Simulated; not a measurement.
## C (R-3m, 4 atoms in the cell): phonons and vibrational spectra

Task: relax C (R-3m, 4 atoms in the cell), then find its harmonic phonons.

Program: an electronic-structure code. Level of theory: DFT LDA, scalar-relativistic, plane waves, PAW. Results are calculated unless marked as measured.

This is a report of a sequence of runs, with most program output left out.

## Step 1: The starting structure

The structure is trigonal, space group R-3m (No. 166). Conventional cell: a = 2.466 Å, b = 2.466 Å, c = 24.848 Å, α = 90.00°, β = 90.00°, γ = 120.00°. C has 3 C at 1.42 Å nearest. C has 3 C at 1.42 Å nearest.

## Step 2: Bringing the structure to rest

The cell and atoms are relaxed, since residual forces and stress would shift the frequencies.

input.yaml

```yaml
crystal:
  lattice:
    - [1.2331880975, 0.7119814801, 8.2826151019]
    - [-1.2331880975, 0.7119814801, 8.2826151019]
    - [0.0, -1.4239629602, 8.2826151019]
  atoms:
    - { symbol: C, position: [0.91282692, 0.91282692, 0.91282692] }
    - { symbol: C, position: [0.24614994, 0.24614994, 0.24614994] }
    - { symbol: C, position: [0.75385006, 0.75385006, 0.75385006] }
    - { symbol: C, position: [0.08717308, 0.08717308, 0.08717308] }
kpoints:
  mp_grid: { grid: [15, 15, 15] }
hamiltonian:
  xc: lda
scf:
  occupations: { method: gaussian, width: 0.01 }
output:
  forces: true
  stress: true
  eigenvalues: true
  write_density: true
  write_potential: true
  elf: true
  volumetric_format: npy
relax:
  adjacent_minimum: "off"
  f_tol: 0.005
  max_steps: 80
  cell: { stress_tol: 0.05 }
```

The run is started by

```console
$ dft run input.yaml --threads 4 --pin off --max-ram 7168MiB --backend cpu --events-out ev --progress --plain --runs-dir out
```

Run time: 58 s. Hardware: 4 threads of Arm Neoverse V2, shared host; peak memory 0.47 GiB.

Relaxation path:

| step | energy less that of the first step (eV) | largest force component (eV/Å) | pressure (GPa) | volume (Å³) |
| --- | --- | --- | --- | --- |
| 1 | 0.0000 | 0.0085 | -6.15 | 43.63 |
| 2 | -0.0293 | 0.0036 | -2.09 | 42.19 |
| 3 | -0.0397 | 0.0106 | 0.42 | 40.71 |
| 4 | -0.0452 | 0.0114 | 0.48 | 40.00 |
| 5 | -0.0521 | 0.0085 | 0.83 | 39.35 |
| 6 | -0.0711 | 0.0062 | 0.79 | 37.27 |
| 7 | -0.0747 | 0.0056 | -1.47 | 35.40 |
| 8 | -0.0699 | 0.0232 | -0.55 | 36.92 |
| 9 | -0.0737 | 0.0028 | 0.12 | 36.85 |
| 10 | -0.0728 | 0.0366 | 0.14 | 35.94 |
| 11 | -0.0741 | 0.0008 | -0.01 | 36.76 |
| 12* | -0.0634 | 0.0009 | -0.47 | 36.76 |
| 13 | -0.0676 | 0.0013 | 0.47 | 36.15 |
| 14 | -0.0689 | 0.0003 | -0.01 | 35.97 |
| 15* | -0.0656 | 0.0007 | -0.10 | 35.97 |
| 16 | -0.0669 | 0.0005 | -0.02 | 35.72 |
| 17* | -0.0658 | 0.0005 | -0.04 | 35.72 |
| 18 | -0.0662 | 0.0001 | 0.00 | 35.64 |
| 19* | -0.0658 | 0.0001 | -0.01 | 35.64 |

Relaxation steps marked * repeat the geometry before them on a plane-wave basis chosen anew for their cell, so energy and pressure can jump there. Relaxation steps 7, 8, 10 were tried and not accepted.

The run keeps the 12 symmetry operations that it works with, so distortions that break them were not tested.

| cell as run | before | after | change |
| --- | --- | --- | --- |
| a (Å) | 8.404 | 7.029 | -16.4 % |
| b (Å) | 8.404 | 7.029 | -16.4 % |
| c (Å) | 8.404 | 7.029 | -16.4 % |
| α (°) | 16.88 | 20.03 | +18.7 % |
| β (°) | 16.88 | 20.03 | +18.7 % |
| γ (°) | 16.88 | 20.03 | +18.7 % |
| volume (Å³/atom) | 10.91 | 8.91 | -18.3 % |

The atoms that moved most (Å, as changes of fractional coordinates times the final cell):

| atom | dx | dy | dz | length |
| --- | --- | --- | --- | --- |
| C1 | 0.000 | 0.000 | 0.139 | 0.139 |
| C4 | 0.000 | 0.000 | -0.139 | 0.139 |
| C3 | 0.000 | 0.000 | -0.139 | 0.139 |
| C2 | 0.000 | 0.000 | 0.139 | 0.139 |

Numbers from this step:

```yaml
pressure: -0.006217 GPa
gap_on_the_k_mesh: 0.2369 eV
volume_per_atom: 8.911 Å³
direct_gap_on_mesh: 0.2370 eV
```

Valence density in the ac plane of the cell as run, not the conventional one, at fractional y = 0.080, with atoms of C within 0.2 Å of it. It is the smooth field of the valence electrons, not physical close to the nuclei.

Values in e/Å³, 11 rows by 16 columns, each cell a mean:
```
0.1 0.4 1.1 1.7 1.3 0.5 0.1 0.0 0.1 0.2 0.7 1.6 1.6 0.8 0.2 0.1
0.1 0.1 0.2 0.6 1.3 1.3 0.7 0.2 0.1 0.0 0.1 0.4 1.1 1.6 1.1 0.4
0.7 0.2 0.1 0.1 0.3 0.7 1.1 0.8 0.3 0.1 0.0 0.1 0.2 0.8 1.5 1.5
1.7 1.1 0.3 0.1 0.1 0.1 0.4 0.7 0.8 0.5 0.2 0.0 0.0 0.1 0.5 1.3
0.9 1.7 1.4 0.6 0.1 0.0 0.1 0.2 0.5 0.8 0.6 0.3 0.1 0.0 0.1 0.3
0.2 0.6 1.4 1.6 0.9 0.3 0.1 0.0 0.1 0.4 0.7 0.8 0.5 0.2 0.0 0.0
0.0 0.1 0.3 1.0 1.6 1.2 0.5 0.1 0.0 0.1 0.2 0.7 1.1 0.8 0.3 0.1
0.2 0.1 0.1 0.2 0.7 1.4 1.5 0.8 0.2 0.1 0.1 0.2 0.6 1.3 1.3 0.7
1.1 0.4 0.1 0.0 0.1 0.4 1.1 1.7 1.2 0.5 0.1 0.1 0.1 0.5 1.3 1.7
1.7 1.4 0.7 0.2 0.0 0.1 0.2 0.7 1.6 1.6 0.8 0.2 0.1 0.1 0.3 1.0
0.7 1.4 1.7 1.0 0.3 0.1 0.0 0.1 0.4 1.2 1.8 1.2 0.4 0.1 0.1 0.2
```
Columns run along a (7.0 Å), rows up along c (7.0 Å). Atoms in or near the plane, at fractional coordinates: C at (0.08, 0.08).

ELF in the ac plane of the cell as run, not the conventional one, at fractional y = 0.080, with atoms of C within 0.2 Å of it. It is the smooth field of the valence electrons, not physical close to the nuclei.

Ten even steps from '0' (0.03) to '9' (0.92), each cell a mean:
```
25644764101478876410
02566786300147755641
10256788630014664464
51024788863001465456
75101468875300146657
87510136776520014678
99851013566542001478
99984100245554200147
89997410024555530014
58998741002456653001
15788764100246776300
01577666410025788631
10156545641003688864
41014654664101368886
64101465677410147777
56410146788741014664
24641015789985102564
21464101579998510256
52146410158999751025
55225641015899875102
```
Columns run along a (7.0 Å), rows up along c (7.0 Å). Atoms in or near the plane, at fractional coordinates: C at (0.08, 0.08).

Electrostatic potential energy in the ac plane of the cell as run, not the conventional one, at fractional y = 0.080, with atoms of C within 0.2 Å of it. With pseudopotentials it is smooth inside the atoms' cores, unlike the true potential.

Values in eV, 11 rows by 16 columns, each cell a mean:
```
 10   3 -23 -44 -25   3   9  11  10   8  -1 -26 -34  -9   7  10
 10  10   8  -2 -18 -13   2   8  10  11  10   3 -23 -45 -24   2
 -2   8  10  10   7   0  -3   1   7  10  11  10   7 -10 -36 -30
-20  -4   7  10  10   9   6   0  -2   3   9  10  11   9   2 -15
 -1 -10  -7   4   9  11  10   8   2  -3   0   7  10  11  10   8
  9   3 -13 -23  -7   7  10  11   9   5  -1  -1   5   9  11  11
 11  10   6 -14 -38 -25   1   9  11  10   8   2  -3  -1   6  10
  8  10  10   8  -6 -35 -35  -7   8  10  10   9   2 -13 -19  -3
-23   2  10  11  10   3 -18 -29  -9   5  10  11   9   2 -25 -44
-48 -42 -10   8  11  10   8  -1 -12  -9   1   8  10  10   5 -21
-10 -41 -49 -21   5  10  11  10   6  -3 -16 -12   3   9  10   8
```
Columns run along a (7.0 Å; values clipped at the 3rd and 97th percentile), rows up along c (7.0 Å). Atoms in or near the plane, at fractional coordinates: C at (0.08, 0.08).

In this step the volume went from 10.91 to 8.91 Å³/atom.

## Step 3: Bringing the structure to rest

The relaxation is repeated from its end on the same settings, as a check that it has come to rest.

input.yaml, the sections that differ from step 2:

```yaml
crystal:
  lattice:
    - [1.2224091216, 0.7057582354, 6.8859640706]
    - [-1.2224091216, 0.7057582354, 6.8859640706]
    - [0.0, -1.4115164708, 6.8859640706]
  atoms:
    - { symbol: C, position: [0.9195511456, 0.9195511456, 0.9195511456] }
    - { symbol: C, position: [0.2528579226, 0.2528579226, 0.2528579226] }
    - { symbol: C, position: [0.7471420774, 0.7471420774, 0.7471420774] }
    - { symbol: C, position: [0.0804488544, 0.0804488544, 0.0804488544] }
output:
  forces: true
  stress: true
  eigenvalues: true
# kpoints, hamiltonian, scf, relax: as in step 2
```

The job ended after 4.2 s (4 threads; peak memory 0.42 GiB; 16 s of CPU time).

Little changed from the start: no atom moved by 0.005 Å and no cell edge by 0.1 %.

Numbers from this step:

```yaml
pressure: -0.006179 GPa
```

In this step the volume went from 8.91 to 8.91 Å³/atom.

## Step 4: Tight relaxation

Phonons need a cell at rest on their own settings, so the relaxation is repeated with tight tolerances on forces and stress, using the mesh and the filling of the phonon run that follows.

input.yaml: that of step 3 with these lines changed.

```diff
@@ -22,4 +22,4 @@
   adjacent_minimum: "off"
-  f_tol: 0.005
-  max_steps: 80
-  cell: { stress_tol: 0.05 }
+  f_tol: 0.001
+  max_steps: 60
+  cell: { stress_tol: 0.01 }
```

Run time: 11 s. Hardware: 4 threads; peak memory 0.43 GiB; 42 s of CPU time.

Little changed from the start: no atom moved by 0.005 Å and no cell edge by 0.1 %.

This step gave:

- pressure: -0.003901 GPa
- gap on the k-mesh: 0.2377 eV
- volume per atom: 8.906 Å³
- direct gap on mesh: 0.2377 eV

The largest force component left is 0.025 meV/Å and the pressure is -0.004 GPa, within the tolerances set. The cell now holds 8.91 Å³/atom.

## Step 5: Linear response at the zone centre

The zone centre comes first: it holds the modes that light can see, as far as symmetry allows. No field response is asked.

input.yaml

```yaml
crystal:
  lattice:
    - [1.2224118879, 0.7057598326, 6.8817985879]
    - [-1.2224118879, 0.7057598326, 6.8817985879]
    - [0.0, -1.4115196651, 6.8817985879]
  atoms:
    - { symbol: C, position: [0.9195555372, 0.9195555372, 0.9195555372] }
    - { symbol: C, position: [0.2528621718, 0.2528621718, 0.2528621718] }
    - { symbol: C, position: [0.7471378282, 0.7471378282, 0.7471378282] }
    - { symbol: C, position: [0.0804444628, 0.0804444628, 0.0804444628] }
kpoints:
  mp_grid: { grid: [15, 15, 15] }
hamiltonian:
  xc: lda
scf:
  occupations: { method: gaussian, width: 0.01 }
output:
  eigenvalues: true
phonons:
  method: dfpt
```

It took 87 s on 4 threads; peak memory 1.5 GiB; 5.6 min of CPU time.

Numbers from this step:

| Item | Value |
| --- | --- |
| sum-rule residual before enforcement | 1.26e-4 eV/Å² |
| point group | -3m |
| highest optical mode at the zone centre (no LO-TO term) | 1614 cm⁻¹ |
| lowest optical zone-centre mode | 11.27 cm⁻¹ |

Patterns of degenerate modes are one choice out of their space. Modes at Γ:

| mode | frequency (cm⁻¹) | symmetry |
| --- | --- | --- |
| 1 | 0.0 | acoustic |
| 2 | 0.0 | acoustic |
| 3 | 0.0 | acoustic |
| 4 | 11.3 | Eg |
| 5 | 11.3 | Eg |
| 6 | 103.7 | A1g |
| 7 | 889.1 | A1g |
| 8 | 889.3 | A2u |
| 9 | 1582.2 | Eu |
| 10 | 1582.2 | Eu |
| 11 | 1614.2 | Eg |
| 12 | 1614.2 | Eg |

Displacements in mode 6 (103.7 cm⁻¹), the largest set to 1:
```
C1   0.00  0.00  1.00
C2   0.00  0.00  1.00
C3   0.00  0.00 -1.00
C4   0.00  0.00 -1.00
```

Displacements in mode 11 (1614.2 cm⁻¹), the largest set to 1:
```
C1   0.00  1.00  0.00
C2   0.00 -1.00  0.00
C3   0.00  1.00  0.00
C4   0.00 -1.00  0.00
```

Before it was imposed, the acoustic sum rule was missed by 1.3e-4 eV/Å². Small misses are needed for a sound result but don't prove that mesh and cutoff are converged. The lowest optical mode is real, 11.3 cm⁻¹.

## Step 6: Response at finite wavevector

Stability and thermal properties need the whole zone. Linear response on a 3×3×3 q mesh gives force constants as far as a supercell of that size would.

input.yaml: that of step 5 with these lines changed.

```diff
@@ -20 +20,9 @@
   method: dfpt
+  qmesh: [3, 3, 3]
+  temperatures: { t_max: 1000, t_step: 50 }
+  qpath:
+    path:
+      - [[0.0, 0.0, 0.0], [0.5, 0.5, 0.5], [0.82632171, 0.17367829, 0.5]]
+      - [[0.5, -0.17367829, 0.17367829], [0.5, 0.0, 0.0], [0.0, 0.0, 0.0], [0.33683915, -0.33683915, 0.0]]
+      - [[0.66316085, 0.0, 0.33683915], [0.5, 0.0, 0.5], [0.0, 0.0, 0.0]]
+    npoints: 10
```

It took 20 min on 4 threads; peak memory 3.5 GiB.

Numbers from this step:

* sum-rule residual before enforcement: 1.24e-4 eV/Å²
* lowest frequency on the path: -27.83 cm⁻¹
* highest frequency on the path or at a solved wavevector: 1621 cm⁻¹
* lowest mode on the q mesh (acoustic modes at Γ apart): -26.14 cm⁻¹

Frequencies (cm⁻¹) solved at each irreducible wavevector; negative means imaginary. Frequencies by wavevector, by row:

| q in reciprocal lattice units | star | mode 1 | mode 2 | mode 3 | mode 4 | mode 10 | mode 11 | mode 12 |
| --- | --- | --- | --- | --- | --- | --- | --- | --- |
| 0 0 0 | 1 | 0 | 0 | 0 | 11.3 | 1582 | 1614 | 1614 |
| 0 0 0.3333 | 6 | 268.6 | 286.8 | 555.6 | 556 | 1470 | 1567 | 1569 |
| 0 0.3333 0.3333 | 6 | 271.4 | 284.4 | 555.6 | 556 | 1470 | 1567 | 1568 |
| 0 0.3333 -0.3333 | 6 | 534.6 | 535.2 | 538.5 | 539 | 1245 | 1318 | 1362 |
| 0.3333 0.3333 0.3333 | 2 | -26.1 | -26.1 | 27.6 | 27.6 | 1581 | 1616 | 1616 |
| 0.3333 0.3333 -0.3333 | 6 | 275.4 | 280.6 | 555.8 | 555.9 | 1470 | 1567 | 1568 |

Interpolated from a 3×3×3 q mesh, rough between the solved points. The phonon branches at the labelled points (cm⁻¹):

| point | branch 1 | branch 2 | branch 3 | branch 4 | branch 9 | branch 10 | branch 11 | branch 12 |
| --- | --- | --- | --- | --- | --- | --- | --- | --- |
| Γ | 0 | 0 | 0 | 11 | 1582 | 1582 | 1614 | 1614 |
| halfway | -24 | -24 | 26 | 26 | 1582 | 1582 | 1615 | 1615 |
| T | -28 | -28 | 29 | 29 | 1581 | 1581 | 1616 | 1616 |
| halfway | 199 | 200 | 561 | 563 | 1502 | 1510 | 1590 | 1592 |
| H2 | 525 | 528 | 545 | 549 | 1252 | 1254 | 1319 | 1362 |
| jump to H0 | 525 | 528 | 545 | 549 | 1252 | 1254 | 1319 | 1362 |
| halfway | 468 | 476 | 613 | 618 | 1313 | 1321 | 1360 | 1380 |
| L | 462 | 472 | 637 | 643 | 1376 | 1378 | 1392 | 1394 |
| halfway | 150 | 182 | 453 | 454 | 1523 | 1530 | 1602 | 1610 |
| Γ | 0 | 0 | 0 | 11 | 1582 | 1582 | 1614 | 1614 |
| halfway | 198 | 222 | 579 | 580 | 1495 | 1504 | 1586 | 1587 |
| S0 | 530 | 534 | 539 | 544 | 1245 | 1249 | 1318 | 1362 |
| jump to S2 | 530 | 534 | 539 | 544 | 1245 | 1249 | 1318 | 1362 |
| halfway | 470 | 472 | 618 | 619 | 1319 | 1324 | 1364 | 1381 |
| F | 467 | 468 | 640 | 640 | 1375 | 1379 | 1392 | 1394 |
| halfway | 153 | 180 | 453 | 454 | 1522 | 1530 | 1603 | 1610 |
| Γ | 0 | 0 | 0 | 11 | 1582 | 1582 | 1614 | 1614 |

The phonon density of states has structure finer than the step of the table below, so its rows give means over 50 cm⁻¹, whole bins alone (the curve runs from -30 to 1630 cm⁻¹). Peaks (cm⁻¹: height): 470.0: 0.0114, 650.0: 0.0174, 870.0: 0.0126, 1390.0: 0.0196, 1610.0: 0.0194.

Tetrahedra on a 30×30×30 mesh, mean over bins of 20 cm-1. Interpolated from a 3×3×3 q mesh, rough between the solved points. The phonon density of states by wavenumber; means over each step:

| wavenumber (cm⁻¹) | phonon density of states (1/cm⁻¹/cell) |
| --- | --- |
| 0 | 5.8e-4 |
| 50 | 0.00197 |
| 100 | 0.00439 |
| 150 | 0.00407 |
| 200 | 0.00426 |
| 250 | 0.00474 |
| 300 | 0.00535 |
| 350 | 0.00616 |
| 400 | 0.00742 |
| 450 | 0.0101 |
| 500 | 0.00595 |
| 550 | 0.00473 |
| 600 | 0.00869 |
| 650 | 0.0146 |
| 700 | 0.0112 |
| 750 | 0.0102 |
| 800 | 0.0100 |
| 850 | 0.0107 |
| 900 | 0.00664 |
| 950 | 0.00336 |
| 1000 | 0.00284 |
| 1050 | 0.00270 |
| 1100 | 0.00313 |
| 1150 | 0.00368 |
| 1200 | 0.00453 |
| 1250 | 0.00459 |
| 1300 | 0.00495 |
| 1350 | 0.00902 |
| 1400 | 0.0163 |
| 1450 | 0.0121 |
| 1500 | 0.0112 |
| 1550 | 0.0126 |
| 1600 | 0.0151 |

Symmetry leaves 6 wavevectors to solve. The lowest mode among them, the acoustic zeros apart, lies at q = (0.333, 0.333, 0.333) and is imaginary, 26.1i cm⁻¹, so the energy falls along it.

## Step 7: Summary of results

```
space group after relaxation (within 0.01 Å)            : R-3m
volume per atom                                         : 8.91 Å³
gap on the k-mesh                                       : 0.238 eV
highest optical mode at the zone centre (no LO-TO term) : 1614 cm⁻¹
lowest optical zone-centre mode                         : 11.3 cm⁻¹
lowest mode on the q mesh (acoustic modes at Γ apart)   : -26.1 cm⁻¹
highest frequency on the path or at a solved wavevector : 1621 cm⁻¹
imaginary modes on the 3×3×3 q mesh                     : yes
```

**Reading.** Modes are clearly imaginary (beyond 10i cm⁻¹) at 1 of the 6 irreducible wavevectors, most at q = (0.333, 0.333, 0.333) (26.1i cm⁻¹), so this structure is not a minimum of the energy. The optical modes at Γ span 11 to 1614 cm⁻¹. The q mesh stands for a supercell only 7.3 Å across, so branches between the solved wavevectors are rough. Where the field response was not run the interpolation lacks the dipole term, so the LO-TO splitting is missing from branches, density of states and sums. An optical mode within 15 cm⁻¹ of zero is at the mercy of small errors in the force constants, and even its sign is uncertain. These are harmonic frequencies at zero temperature: anharmonic shifts, linewidths and thermal expansion are left out.

[Logs are printed without paths, hosts, clocks, repeated set-up lines and the standing remarks that a program may print on its own settings, such as how far it seeks lower states.]

[Hosts, paths, dates, database ids (printed as entryN), source tags and the programs' standing remarks are cut or masked in the printed files.]
